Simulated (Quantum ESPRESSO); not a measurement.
**Energy-loss spectra of MgO (Periclase) at finite momentum**

What would EELS show for MgO (Periclase) at finite q? The cell comes from an older database entry, whose edges can differ from later determinations, mostly by under a per cent.

Program: Quantum ESPRESSO 7.5. Level of theory: DFT, PBE, plane waves with norm-conserving potentials (PseudoDojo 0.4.1), scalar-relativistic, Liouville-Lanczos linear response at finite momentum transfer. Results are calculated unless marked as measured.

The database entry behind the starting cell differs from later determinations by our own check (about 0.1 % long), so it need not match the best structure at ambient conditions.

### 1. Starting point

Symmetry: Fm-3m, No. 225, cubic system. Conventional cell: a = 4.217 Å, b = 4.217 Å, c = 4.217 Å, α = 90.00°, β = 90.00°, γ = 90.00°. Mg has 6 O at 2.11 Å nearest. O has 6 Mg at 2.11 Å nearest. Farther neighbours and most contacts between anions are not listed.

### 2. Ground state

First the ground state: is it a metal or has it a gap?

This step: DFT, PBE, plane waves with norm-conserving potentials (PseudoDojo 0.4.1), scalar-relativistic, ground state (Quantum ESPRESSO 7.5).

scf.in reads:

```
&control
  calculation = 'scf'
  prefix = 'x'
  outdir = './tmp'
  pseudo_dir = './'
  verbosity = 'high'
/
&system
  ibrav = 0
  nat = 2
  ntyp = 2
  ecutwfc = 90
  occupations = 'smearing'
  smearing = 'fd'
  degauss = 0.003675
  nbnd = 12
/
&electrons
  conv_thr = 1e-09
  electron_maxstep = 100
/
ATOMIC_SPECIES
  Mg 1.0 Mg.upf
  O 1.0 O.upf
CELL_PARAMETERS angstrom
  0.000000000000 2.108500000000 2.108500000000
  2.108500000000 0.000000000000 2.108500000000
  2.108500000000 2.108500000000 0.000000000000
ATOMIC_POSITIONS crystal
  Mg 0.000000000000 0.000000000000 0.000000000000
  O 0.500000000000 0.500000000000 0.500000000000
K_POINTS automatic
  12 12 12 0 0 0
```

Command:

```sh
mpirun -n 4 pw.x -nk 4 -in scf.in
```

The log of the run:

```text
for quantum simulation of materials; please cite

     using ibrav=0 with symmetry is DISCOURAGED, use correct ibrav instead

     G-vector sticks info
     --------------------
     sticks:   dense  smooth     PW     G-vecs:    dense   smooth      PW
     Sum         793     793    241                14553    14553    2445

     Using Slab Decomposition

     bravais-lattice index     =            0
     lattice parameter (alat)  =       5.6349  a.u.
     unit-cell volume          =     126.5166 (a.u.)^3
[...]
k =-0.2357-0.3536 0.4714 (  1820 PWs)   bands (ev):

[...]
k = 0.3536 0.1179 0.0000 (  1830 PWs)   bands (ev):

[...]
occupation numbers
[...]
k = 0.4125 0.1768-0.0589 (  1831 PWs)   bands (ev):

[...]
occupation numbers
     1.0000   1.0000   1.0000   1.0000   1.0000   1.0000   1.0000   1.0000
     0.0000   0.0000   0.0000   0.0000

          k =-0.2357-0.4714 0.5893 (  1823 PWs)   bands (ev):

   -64.3479 -31.1754 -31.1357 -31.1254  -7.8423   4.2712   6.3586   7.0760
    17.5308  19.6292  21.7784  25.2154

     occup
[key lines of the parts left out:]
total energy              =    -152.10219792 Ry
```

Run time: 11 s. Hardware: 4 MPI ranks of Arm Neoverse N1, shared host; peak memory 0.06 GiB; 42 s of CPU time.

Numbers from this step:

| Item | Value |
| --- | --- |
| total energy | -152.1 Ry |
| gap on the k-mesh | 4.733 eV |
| direct gap on the mesh | 4.733 eV |

There is a gap, 4.73 eV on this mesh (points off the mesh can give less).

### 3. Ground state with the final occupations

With the gap or the metal settled, the ground state is repeated with the fitting occupations, and the later steps take its density.

scf.in: that of step 2 with these lines changed.

```diff
@@ -12,6 +12,3 @@
   ecutwfc = 90
-  occupations = 'smearing'
-  smearing = 'fd'
-  degauss = 0.003675
-  nbnd = 12
+  occupations = 'fixed'
 /
```

Command:

```sh
mpirun -n 4 pw.x -nk 4 -in scf.in
```

The log of the run:

```text
[banner, memory and clock lines left out]

     using ibrav=0 with symmetry is DISCOURAGED, use correct ibrav instead

     G-vector sticks info

     bravais-lattice index     =            0
     lattice parameter (alat)  =       5.6349  a.u.
     unit-cell volume          =     126.5166 (a.u.)^3
     number of atoms/cell      =            2
     number of atomic types    =            2
     number of electrons       =        16.00
     number of Kohn-Sham states=            8
     kinetic-energy cutoff     =      90.0000  Ry
[...]
k = 0.0000-0.2357 0.3536 (  1829 PWs)   bands (ev):

[...]
k = 0.4714 0.1179-0.0000 (  1816 PWs)   bands (ev):

[...]
k =-0.7071 0.1179-0.0000 (  1800 PWs)   bands (ev):

[...]
k =-0.2357-0.4714 0.7071 (  1835 PWs)   bands (ev):

[...]
occupation numbers
     1.0000   1.0000   1.0000   1.0000   1.0000   1.0000   1.0000   1.0000

          k =-0.1768-0.4125 0.6482 (  1822 PWs)   bands (ev):

   -64.3469 -31.1714 -31.1471 -31.1292  -7.7011   4.4641   5.7601   6.8373

     occupation numbers
[key lines of the parts left out:]
total energy              =    -152.10219792 Ry
```

It took 8.6 s on 4 MPI ranks; peak memory 0.06 GiB; 34 s of CPU time.

### 4. Loss function, TDDFT

At finite momentum transfer the loss function −Im 1/ε shows plasmons and single-particle transitions.

This step: DFT, PBE, plane waves with norm-conserving potentials (PseudoDojo 0.4.1), scalar-relativistic, Liouville-Lanczos linear response at finite momentum transfer (Quantum ESPRESSO 7.5).

eels.in reads:

```
&lr_input
  prefix = 'x'
  outdir = './tmp'
  restart = .false.
/
&lr_control
  calculator = 'lanczos'
  itermax = 400
  q1 = 0.07119
  q2 = 0.0
  q3 = 0.0
  approximation = 'TDDFT'
  pseudo_hermitian = .true.
/
```

spectrum.in reads:

```
&lr_input
  prefix = 'x'
  outdir = './tmp'
  eels = .true.
  itermax0 = 400
  itermax = 20000
  extrapolation = 'osc'
  epsil = 0.03675
  units = 1
  start = 0.0
  end = 40
  increment = 0.08
/
```

Command:

```sh
mpirun -n 4 turbo_eels.x -nk 4 -in eels.in
turbo_spectrum.x -in spectrum.in
```

The log of the run:

```text
[banner, memory and clock lines left out]

     IMPORTANT: XC functional enforced from input :
     Exchange-correlation= PBE
                           (   1   4   3   4   0   0   0)
     Any further DFT definition will be discarded

     G-vector sticks info

     I. Timrov, N. Vast, R. Gebauer, and S. Baroni,
     Electron energy loss and inelastic x-ray scattering cross sections
     from time-dependent density-functional perturbation theory
     Phys. Rev. B 88, 064301 (2013); ibid. 91, 139901 (2015).

     I. Timrov, N. Vast, R. Gebauer, and S. Baroni,
     to time-dependent density-functional perturbation theory
     Comp. Phys. Commun. 196, 460 (2015).

     O. Motornyi, N. Vast, I. Timrov, O. Baseggio, S. Baroni, and A. Dal Corso
     Electron energy loss spectroscopy of bulk gold with ultrasoft
     pseudopotentials and the Liouville-Lanczos method
     Phys. Rev. B  102, 035156 (2020).

     Using the TDDFT approximation

     Transferred momentum: q = (   0.07119   0.00000   0.00000  ) in units 2*pi/a

     G-vector sticks info

     bravais-lattice index     =            0
     lattice parameter (alat)  =       5.6349  a.u.
     unit-cell volume          =     126.5166 (a.u.)^3
     number of atoms/cell      =            2
     number of atomic types    =            2
     number of electrons       =        16.00
     number of Kohn-Sham states=            8
     kinetic-energy cutoff     =      90.0000  Ry
     charge density cutoff     =     360.0000  Ry
     Exchange-correlation= PBE
                           (   1   4   3   4   0   0   0)

     celldm(1)=   5.634916  celldm(2)=   0.000000  celldm(3)=   0.000000
     celldm(4)=   0.000000  celldm(5)=   0.000000  celldm(6)=   0.000000

     crystal axes: (cart. coord. in units of alat)
               a(1) = (   0.000000   0.707107   0.707107 )
               a(2) = (   0.707107   0.000000   0.707107 )
               a(3) = (   0.707107   0.707107   0.000000 )

     reciprocal axes: (cart. coord. in units 2 pi/alat)
               b(1) = ( -0.707107  0.707107  0.707107 )
               b(2) = (  0.707107 -0.707107  0.707107 )
               b(3) = (  0.707107  0.707107 -0.707107 )

     ./Mg.upf
     Pseudo is Norm-conserving, Zval = 10.0
     Generated using ONCVPSP code by D. R. Hamann
     Using radial grid of 1510 points,  4 beta functions with:
                l(1) =   0
                l(2) =   0
                l(3) =   1
                l(4) =   1

     ./O.upf
     Pseudo is Norm-conserving + core correction, Zval =  6.0
     Generated using ONCVPSP code by D. R. Hamann
     Using radial grid of  936 points,  5 beta functions with:
                l(1) =   0
                l(2) =   0
                l(3) =   1
                l(4) =   1
                l(5) =   2

     atomic species   valence    mass     pseudopotential
     Mg               10.00     1.00000     Mg( 1.00)
     O                 6.00     1.00000     O ( 1.00)

     48 Sym. Ops., with inversion, found

   Cartesian axes

     site n.     atom                  positions (alat units)
         1        Mg     tau(   1) = (   0.0000000   0.0000000   0.0000000  )
         2        O      tau(   2) = (   0.7071068   0.7071068   0.7071068  )

     number of k points=   588

     Number of k-points >= 100: set verbosity='high' to print them.

     Dense  grid:    14553 G-vectors     FFT dimensions: (  36,  36,  36)

     The potential is recalculated from file :

     Starting wfcs are    9 atomic wfcs

     Band Structure Calculation
     Davidson diagonalization with overlap

     ethr =  1.00E-11,  avg # of iterations =  9.5

     End of band structure calculation

     Number of k-points >= 100: set verbosity='high' to print the bands.

     highest occupied level (ev):     8.0107

     XML data file, pseudopotentials, collected wavefunctions

     bravais-lattice index     =            0
     lattice parameter (a_0)   =       5.6349  a.u.
     unit-cell volume          =     126.5166 (a.u.)^3
     number of atoms/cell      =            2
     number of atomic types    =            2
     kinetic-energy cut-off    =      90.0000  Ry
     charge density cut-off    =     360.0000  Ry
     Exchange-correlation= PBE
                           (   1   4   3   4   0   0   0)

     celldm(1)=    5.63492  celldm(2)=    0.00000  celldm(3)=    0.00000
     celldm(4)=    0.00000  celldm(5)=    0.00000  celldm(6)=    0.00000

     crystal axes: (cart. coord. in units of a_0)
               a(1) = (  0.0000  0.7071  0.7071 )
               a(2) = (  0.7071  0.0000  0.7071 )
               a(3) = (  0.7071  0.7071  0.0000 )

     reciprocal axes: (cart. coord. in units 2 pi/a_0)
               b(1) = ( -0.7071  0.7071  0.7071 )
               b(2) = (  0.7071 -0.7071  0.7071 )
               b(3) = (  0.7071  0.7071 -0.7071 )

     Atoms inside the unit cell:

   Cartesian axes

     site n.  atom      mass           positions (a_0 units)
        1     Mg      1.0000   tau( 1) = (    0.00000    0.00000    0.00000  )
        2     O       1.0000   tau( 2) = (    0.70711    0.70711    0.70711  )

      8 Sym.Ops. (no q -> -q+G )

                                    s                        frac. trans.

      isym =  1     identity

 cryst.   s( 1) = (     1          0          0      )
                  (     0          1          0      )
                  (     0          0          1      )

 cart.    s( 1) = (  1.0000000 -0.0000000  0.0000000 )
                  ( -0.0000000  1.0000000  0.0000000 )
                  ( -0.0000000  0.0000000  1.0000000 )

 cryst.   s( 2) = (    -1          0          0      )
                  (    -1          0          1      )
                  (    -1          1          0      )

 cart.    s( 2) = (  1.0000000  0.0000000 -0.0000000 )
                  ( -0.0000000 -1.0000000 -0.0000000 )
                  ( -0.0000000 -0.0000000 -1.0000000 )

 cryst.   s( 3) = (     0         -1          1      )
                  (     0          0          1      )
                  (    -1          0          1      )

 cart.    s( 3) = (  1.0000000 -0.0000000 -0.0000000 )
                  ( -0.0000000 -0.0000000  1.0000000 )
                  ( -0.0000000 -1.0000000  0.0000000 )

 cryst.   s( 4) = (     0          1         -1      )
                  (    -1          1          0      )
                  (     0          1          0      )

 cart.    s( 4) = (  1.0000000  0.0000000  0.0000000 )
                  ( -0.0000000  0.0000000 -1.0000000 )
                  ( -0.0000000  1.0000000 -0.0000000 )

 cryst.   s( 5) = (     0         -1          1      )
[...]
cart.    s( 5) = (  1.0000000 -0.0000000 -0.0000000 )
[...]
cryst.   s( 6) = (     0          1         -1      )
[...]
cart.    s( 6) = (  1.0000000  0.0000000  0.0000000 )
[...]
cryst.   s( 7) = (    -1          0          0      )
                  (    -1          1          0      )
                  (    -1          0          1      )

 cart.    s( 7) = (  1.0000000 -0.0000000  0.0000000 )
                  ( -0.0000000 -0.0000000 -1.0000000 )
                  ( -0.0000000 -1.0000000 -0.0000000 )

 cryst.   s( 8) = (     1          0          0      )
                  (     0          0          1      )
                  (     0          1          0      )

 cart.    s( 8) = (  1.0000000  0.0000000 -0.0000000 )
                  ( -0.0000000  0.0000000  1.0000000 )
                  ( -0.0000000  1.0000000  0.0000000 )

     G cutoff =  289.5461  (  14553 G-vectors)     FFT grid: ( 36, 36, 36)
     number of k points=   588
                       cart. coord. in units 2pi/a_0
        k(    1) = (   0.0000000   0.0000000   0.0000000), wk =   0.0011574
        k(    2) = (   0.0711900   0.0000000   0.0000000), wk =   0.0000000
        k(    3) = (   0.0589256   0.0589256  -0.0589256), wk =   0.0046296
        k(    4) = (   0.1301156   0.0589256  -0.0589256), wk =   0.0000000
        k(    5) = (   0.1178511   0.1178511  -0.1178511), wk =   0.0046296
        k(    6) = (   0.1890411   0.1178511  -0.1178511), wk =   0.0000000
        k(    7) = (   0.1767767   0.1767767  -0.1767767), wk =   0.0046296
        k(    8) = (   0.2479667   0.1767767  -0.1767767), wk =   0.0000000
        k(    9) = (   0.2357023   0.2357023  -0.2357023), wk =   0.0046296
        k(   10) = (   0.3068923   0.2357023  -0.2357023), wk =   0.0000000
        k(   11) = (   0.2946278   0.2946278  -0.2946278), wk =   0.0046296
        k(   12) = (   0.3658178   0.2946278  -0.2946278), wk =   0.0000000
        k(   13) = (  -0.3535534  -0.3535534   0.3535534), wk =   0.0046296
        k(   14) = (  -0.2823634  -0.3535534   0.3535534), wk =   0.0000000
        k(   15) = (   0.1178511   0.0000000  -0.0000000), wk =   0.0011574
        k(   16) = (   0.1890411   0.0000000  -0.0000000), wk =   0.0000000
[...]
k(  537) = (  -0.4714045   0.7071068  -0.2357023), wk =   0.0046296
        k(  538) = (  -0.4002145   0.7071068  -0.2357023), wk =   0.0000000
        k(  539) = (   0.4714045   0.7071068   0.2357023), wk =   0.0046296
        k(  540) = (   0.5425945   0.7071068   0.2357023), wk =   0.0000000
        k(  541) = (   0.6481812   0.4124790  -0.1767767), wk =   0.0092593
        k(  542) = (   0.7193712   0.4124790  -0.1767767), wk =   0.0000000
        k(  543) = (  -0.6481812   0.4124790   0.1767767), wk =   0.0092593
        k(  544) = (  -0.5769912   0.4124790   0.1767767), wk =   0.0000000
        k
```

Elapsed: 12 min, on 4 MPI ranks; peak memory 0.24 GiB; 48 min of CPU time.

Read-outs, printed or worked out from the files:

| Quantity | Value |
| --- | --- |
| f-sum rule violated by | 75.51 % |
| centre of weight of the strongest loss peak in the window | 22.76 eV |

|q| = 0.15 Å⁻¹. The momentum lies along (1.00, 0.00, 0.00). The loss function −Im 1/ε(q,E), q = 0.15 Å⁻¹ by energy loss; read off at these points:

```
energy loss (eV)  loss function −Im 1/ε(q,E), q = 0.15 Å⁻¹
             0.0                                         0
             1.0                                   0.00181
             2.0                                   0.00376
             3.0                                   0.00604
             4.0                                   0.00900
             5.0                                    0.0136
             6.0                                    0.0239
             7.0                                    0.0602
             8.0                                    0.0987
             9.0                                     0.132
            10.0                                     0.169
            11.0                                     0.213
            12.0                                     0.266
            13.0                                     0.325
            14.0                                     0.384
            15.0                                     0.435
            16.0                                     0.478
            17.0                                     0.524
            18.0                                     0.592
            19.0                                     0.707
            20.0                                     0.905
            21.0                                      1.22
            22.0                                      1.60
            22.8                                      1.74
            23.0                                      1.73
            24.0                                      1.44
            25.0                                      1.05
            26.0                                     0.784
            27.0                                     0.625
            28.0                                     0.538
            29.0                                     0.496
            30.0                                     0.480
            31.0                                     0.478
            32.0                                     0.477
            33.0                                     0.466
            34.0                                     0.439
            35.0                                     0.401
            36.0                                     0.359
            37.0                                     0.320
            38.0                                     0.287
            39.0                                     0.260
            40.0                                     0.238
```

The loss function −Im 1/ε(q,E), q = 0.15 Å⁻¹ has its highest peak at 22.8 eV.

### 5. Loss at larger momentum

eels.in: that of step 4 with these lines changed.

```diff
@@ -8,3 +8,3 @@
   itermax = 400
-  q1 = 0.07119
+  q1 = 0.14237
   q2 = 0.0
```

spectrum.in is that of step 4.

The log of the run:

```text
[banner, memory and clock lines left out]

     IMPORTANT: XC functional enforced from input :
     Exchange-correlation= PBE
                           (   1   4   3   4   0   0   0)
     Any further DFT definition will be discarded

     G-vector sticks info

     I. Timrov, N. Vast, R. Gebauer, and S. Baroni,
     Electron energy loss and inelastic x-ray scattering cross sections
     from time-dependent density-functional perturbation theory
     Phys. Rev. B 88, 064301 (2013); ibid. 91, 139901 (2015).

     I. Timrov, N. Vast, R. Gebauer, and S. Baroni,
[...]
( -0.0000000  0.0000000  1.0000000 )
                  ( -0.0000000  1.0000000  0.0000000 )

     G cutoff =  289.5461  (  14553 G-vectors)     FFT grid: ( 36, 36, 36)
     number of k points=   588
                       cart. coord. in units 2pi/a_0
        k(    1) = (   0.0000000   0.0000000   0.0000000), wk =   0.0011574
        k(    2) = (   0.1423700   0.0000000   0.0000000), wk =   0.0000000
        k(    3) = (   0.0589256   0.0589256  -0.0589256), wk =   0.0046296
[...]
k(  543) = (  -0.6481812   0.4124790   0.1767767), wk =   0.0092593
        k(  544) = (  -0.5058112   0.4124790   0.1767767), wk =   0.0000000
        k
```

It took 12 min on 4 MPI ranks; peak memory 0.24 GiB; 49 min of CPU time.

Read-outs, printed or worked out from the files:

* f-sum rule violated by: 75.69 %
* centre of weight of the strongest loss peak in the window: 22.74 eV

|q| = 0.30 Å⁻¹. The momentum lies along (1.00, 0.00, 0.00). Table of loss function −Im 1/ε(q,E), q = 0.30 Å⁻¹ by energy loss; read off at these points:

energy loss (eV), loss function −Im 1/ε(q,E), q = 0.30 Å⁻¹ and a bar from the least value:
```
      0.0       0.00 
      1.0       0.00 
      2.0       0.00 
      3.0       0.01 
      4.0       0.01 
      5.0       0.01 
      6.0       0.02 
      7.0       0.05 #
      8.0       0.10 ##
      9.0       0.13 ##
     10.0       0.17 ###
     11.0       0.21 ####
     12.0       0.26 #####
     13.0       0.32 ######
     14.0       0.39 #######
     15.0       0.44 ########
     16.0       0.49 #########
     17.0       0.54 ##########
     18.0       0.61 ###########
     19.0       0.72 #############
     20.0       0.91 #################
     21.0       1.19 ######################
     22.0       1.51 ############################
     22.8       1.62 ##############################
     23.0       1.61 ##############################
     24.0       1.37 #########################
     25.0       1.03 ###################
     26.0       0.78 ##############
     27.0       0.63 ############
     28.0       0.54 ##########
     29.0       0.50 #########
     30.0       0.48 #########
     31.0       0.48 #########
     32.0       0.48 #########
     33.0       0.47 #########
     34.0       0.45 ########
     35.0       0.41 ########
     36.0       0.37 #######
     37.0       0.33 ######
     38.0       0.30 #####
     39.0       0.27 #####
     40.0       0.24 #####
```

The centre of weight of the strongest loss peak hardly moves (22.76 to 22.74 eV), at about the same cost.

(Continued in part 2 of 2.)

[Machine, clock, banner and «Message from routine» lines are left out of the logs.]

[Logs are printed without paths, hosts, clocks, repeated set-up lines and the standing remarks that a program may print on its own settings, such as how far it seeks lower states.]

[Hosts, paths, dates, database ids (printed as entryN), source tags and the programs' standing remarks are cut or masked in the printed files.]
